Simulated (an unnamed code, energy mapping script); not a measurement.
# Spin model of CrWN2 from collinear orders, part 2 of 2

Aim: the exchange couplings of CrWN2 from the energies of a few collinear orders, and the ordering temperature that they give.

PBE with U = 3.5 eV on Cr d, ortho-atomic projectors; plane waves, U on orthogonalised atomic orbitals unless named otherwise, collinear spin, no spin–orbit coupling.

So far. Step 10 (Order 6: compensated +−, cell C of 8 atoms): The run ends antiferromagnetic, 1.32 meV a magnetic atom above the parallel order of its cell (energies taken at zero occupation width, not the printed F). Step 11 (Parallel start in cell D (8 atoms)): The run ends ferromagnetic. For each magnetic atom its energy differs from the parallel run of the first cell by -0.21 meV, an error that one common reference would have brought in.

### 12. Compensated +− start in cell D (8 atoms)

This order reverses 4 of the 6 neighbours at 2.86 Å, 4 of the 6 neighbours at 4.95 Å and 2 of the 6 neighbours at 5.58 Å, counted for an average magnetic atom.

input.yaml

```yaml
crystal:
  lattice:
    - [-2.856913712, 0.0, 0.0]
    - [0.0, 4.948319702, 0.0]
    - [1.428456856, -0.82471995, -5.329546958]
  atoms:
    - { symbol: Cr, position: [0.751859, 0.583953, 0.503718], spin: 3.0 }
    - { symbol: Cr, position: [0.251859, 0.083953, 0.503718], spin: -3.0 }
    - { symbol: W, position: [0.502418, 0.500806, 0.004836] }
    - { symbol: W, position: [0.002418, 0.000806, 0.004836] }
    - { symbol: "N", position: [0.3745735, 0.7915245, 0.749147] }
    - { symbol: "N", position: [0.8745735, 0.2915245, 0.749147] }
    - { symbol: "N", position: [0.628948, 0.876316, 0.257896] }
    - { symbol: "N", position: [0.128948, 0.376316, 0.257896] }
magnetization:
  spin_polarized: true
kpoints:
  mp_grid: { grid: [13, 8, 13] }
hamiltonian:
  xc: pbe
  hubbard:
    sites:
      - { species: Cr, l: d, u_eff: 3.5 }
      - { site: 0, l: d, u_eff: 3.5, starting_ns: [{ spin: up, occupation_matrix: cr1_major }, { spin: down, occupation_matrix: cr1_minor }] }
      - { site: 1, l: d, u_eff: 3.5, starting_ns: [{ spin: up, occupation_matrix: cr1_minor }, { spin: down, occupation_matrix: cr1_major }] }
    projectors: ortho-atomic
    occupation_matrices:
      cr1_major:
        matrix:
          - [0.972, 0.0, 0.0, 0.0, 0.0]
          - [0.0, 0.707, 0.0, 0.0, -0.179]
          - [0.0, 0.0, 0.707, -0.179, 0.0]
          - [0.0, 0.0, -0.179, 0.872, 0.0]
          - [0.0, -0.179, 0.0, 0.0, 0.872]
      cr1_minor:
        matrix:
          - [0.117, 0.0, 0.0, 0.0, 0.0]
          - [0.0, 0.146, 0.0, 0.0, 0.056]
          - [0.0, 0.0, 0.146, 0.056, 0.0]
          - [0.0, 0.0, 0.056, 0.11, 0.0]
          - [0.0, 0.056, 0.0, 0.0, 0.11]
scf:
  occupations: { method: fermi_dirac, width: 0.05 }
output:
  eigenvalues: true
```

Command:

```sh
dft run input.yaml --threads 4 --pin off --max-ram 8192MiB --backend cpu --events-out ev --progress --plain --runs-dir out
```

Elapsed: 71 s, on 4 threads of Arm Neoverse V1, shared host; peak memory 2 GiB; 4.7 min of CPU time.

The run ends antiferromagnetic, 152.91 meV a magnetic atom below the parallel order of its cell (energies taken at zero occupation width, not the printed F).

### 13. Order 9: parallel, cell E of 12 atoms

input.yaml

```yaml
crystal:
  lattice:
    - [1.428456856, -2.474159851, 0.0]
    - [-1.428456856, -0.82471995, -5.329546958]
    - [5.713827424, 4.948319702, 0.0]
  atoms:
    - { symbol: Cr, position: [0.722635333, 0.503718, 0.445270667], spin: 3.0 }
    - { symbol: Cr, position: [0.389302, 0.503718, 0.778604], spin: 3.0 }
    - { symbol: Cr, position: [0.055968667, 0.503718, 0.111937333], spin: 3.0 }
    - { symbol: W, position: [0.667204, 0.004836, 0.334408] }
    - { symbol: W, position: [0.333870667, 0.004836, 0.667741333] }
    - { symbol: W, position: [0.000537333, 0.004836, 0.001074667] }
    - { symbol: "N", position: [0.861016333, 0.749147, 0.722032667] }
    - { symbol: "N", position: [0.527683, 0.749147, 0.055366] }
    - { symbol: "N", position: [0.194349667, 0.749147, 0.388699333] }
    - { symbol: "N", position: [0.917544, 0.257896, 0.835088] }
    - { symbol: "N", position: [0.584210667, 0.257896, 0.168421333] }
    - { symbol: "N", position: [0.250877333, 0.257896, 0.501754667] }
magnetization:
  spin_polarized: true
kpoints:
  mp_grid: { grid: [13, 7, 13] }
hamiltonian:
  xc: pbe
  hubbard:
    sites:
      - { species: Cr, l: d, u_eff: 3.5 }
      - { site: 0, l: d, u_eff: 3.5, starting_ns: [{ spin: up, occupation_matrix: cr1_major }, { spin: down, occupation_matrix: cr1_minor }] }
      - { site: 1, l: d, u_eff: 3.5, starting_ns: [{ spin: up, occupation_matrix: cr1_major }, { spin: down, occupation_matrix: cr1_minor }] }
      - { site: 2, l: d, u_eff: 3.5, starting_ns: [{ spin: up, occupation_matrix: cr1_major }, { spin: down, occupation_matrix: cr1_minor }] }
    projectors: ortho-atomic
    occupation_matrices:
      cr1_major:
        matrix:
          - [0.972, 0.0, 0.0, 0.0, 0.0]
          - [0.0, 0.707, 0.0, 0.0, -0.179]
          - [0.0, 0.0, 0.707, -0.179, 0.0]
          - [0.0, 0.0, -0.179, 0.872, 0.0]
          - [0.0, -0.179, 0.0, 0.0, 0.872]
      cr1_minor:
        matrix:
          - [0.117, 0.0, 0.0, 0.0, 0.0]
          - [0.0, 0.146, 0.0, 0.0, 0.056]
          - [0.0, 0.0, 0.146, 0.056, 0.0]
          - [0.0, 0.0, 0.056, 0.11, 0.0]
          - [0.0, 0.056, 0.0, 0.0, 0.11]
scf:
  occupations: { method: fermi_dirac, width: 0.05 }
output:
  eigenvalues: true
```

Run time: 5.4 min. Hardware: 4 threads; peak memory 4.1 GiB; 21 min of CPU time.

The run ends ferromagnetic. For each magnetic atom its energy differs from the parallel run of the first cell by -0.13 meV, an error that one common reference would have brought in.

### 14. Uncompensated ++− start in cell E (12 atoms)

This order reverses 2.67 of the 6 neighbours at 2.86 Å, 4 of the 6 neighbours at 4.95 Å and 2.67 of the 6 neighbours at 5.58 Å, counted for an average magnetic atom.

input.yaml, as its differences from that of step 13:

```diff
@@ -8,3 +8,3 @@
     - { symbol: Cr, position: [0.389302, 0.503718, 0.778604], spin: 3.0 }
-    - { symbol: Cr, position: [0.055968667, 0.503718, 0.111937333], spin: 3.0 }
+    - { symbol: Cr, position: [0.055968667, 0.503718, 0.111937333], spin: -3.0 }
     - { symbol: W, position: [0.667204, 0.004836, 0.334408] }
@@ -29,3 +29,3 @@
       - { site: 1, l: d, u_eff: 3.5, starting_ns: [{ spin: up, occupation_matrix: cr1_major }, { spin: down, occupation_matrix: cr1_minor }] }
-      - { site: 2, l: d, u_eff: 3.5, starting_ns: [{ spin: up, occupation_matrix: cr1_major }, { spin: down, occupation_matrix: cr1_minor }] }
+      - { site: 2, l: d, u_eff: 3.5, starting_ns: [{ spin: up, occupation_matrix: cr1_minor }, { spin: down, occupation_matrix: cr1_major }] }
     projectors: ortho-atomic
```

It took 7 min on 4 threads; peak memory 4.2 GiB.

The run ends ferrimagnetic, 124.79 meV a magnetic atom below the parallel order of its cell (energies taken at zero occupation width, not the printed F).

### 15. Mapping onto a Heisenberg model

Each energy difference is a sum of couplings weighted by the pairs that the order reverses. A few near shells are fitted to the differences by least squares. Energies are those extrapolated to zero occupation width, not the free energies F.

The orders that converged (zero: parallel moments in the same cell):

```
                      order  atoms  energy (meV a magnetic atom)  moments (μB)  moments kept as typed  opposed neighbours at 2.86, 4.95, 5.58 Å
         parallel in cell A      8                          0.00          2.94                    yes                                   0, 0, 0
   compensated +− in cell A      8                       -174.85          2.87                    yes                                   4, 4, 4
         parallel in cell B     12                          0.00          2.94                    yes                                   0, 0, 0
         parallel in cell C      8                          0.00          2.94                    yes                                   0, 0, 0
   compensated +− in cell C      8                          1.32          2.98                    yes                                   0, 0, 6
         parallel in cell D      8                          0.00          2.94                    yes                                   0, 0, 0
   compensated +− in cell D      8                       -152.91          2.88                    yes                                   4, 4, 2
         parallel in cell E     12                          0.00          2.94                    yes                                   0, 0, 0
uncompensated ++− in cell E     12                       -124.79  2.89 to 2.92                    yes                             2.67, 4, 2.67
```

Couplings from the energies, with E = −Σ J e·e over ordered pairs:

```
 pair  distance (Å)  neighbours  J (meV)
Cr–Cr          2.86           6    -14.6
Cr–Cr          4.95           6    -5.74
Cr–Cr          5.58           6   -0.185
```

These orders cannot tell some unfitted shells from fitted ones: the value at 2.86 Å holds J(2.86) − 2 J(5.71) − 2 J(6.89) + 2 J(7.56), the value at 4.95 Å holds J(4.95) + 2 J(5.71) + 2 J(6.89) and the value at 5.58 Å holds J(5.58) + 2 J(6.89); other unfitted shells add to the values wholly or in part. No temperature is drawn.

Adding the shell at 6.27 Å gives -16, -4.5, -1.3 and 1.4 meV, an exact solve that tests nothing.

Limits of this fit: 1 of the orders did not finish or lost their signs.

### 16. Results

| Quantity | Value |
| --- | --- |
| lowest order tried | compensated +− in cell A |
| largest fitted value (a combination of shells), Cr–Cr at 2.86 Å | -14.6 meV |

What this shows: Of the orders tried, CrWN2 prefers the order “compensated +− in cell A” under PBE+U (3.5 eV), with 4 of 6 neighbours at 2.86 Å, 4 of 6 neighbours at 4.95 Å and 4 of 6 neighbours at 5.58 Å opposed. The largest fitted value is -15 meV, at 2.86 Å. It is a combination of shells that these orders cannot split, so neither its size nor its sign can be laid on that pair alone. The orders also reverse pairs at 5.71 and 6.27 Å, which are not fitted, so the fitted values hold their part too. With 4 differences for 3 couplings the fit misses by 11 meV at most, which is not small: farther shells, terms beyond the Heisenberg form or the mesh can cause that. In the fitted orders moments change by up to 2.4 % against the parallel run of the same cell, so their size stays put. Every order is gapless on its mesh at this level. In a metal exchange reaches farther, and a short model of fixed moments is less apt; where the compound is in fact an insulator, these couplings come from a wrongly metallic state. With a near shell that the orders cannot separate, no temperature is given.

[Logs and program files are shortened in this print: banners, set-up blocks, solver, clock and traceback lines can be left out without a mark of their own.]

[Logs are printed without paths, hosts, clocks, repeated set-up lines and the standing remarks that a program may print on its own settings, such as how far it seeks lower states.]

[Hosts, paths, dates, database ids (printed as entryN), source tags and the programs' standing remarks are cut or masked in the printed files.]

[Where a cell is said to come from a database of computed structures, the database is the Materials Project.]
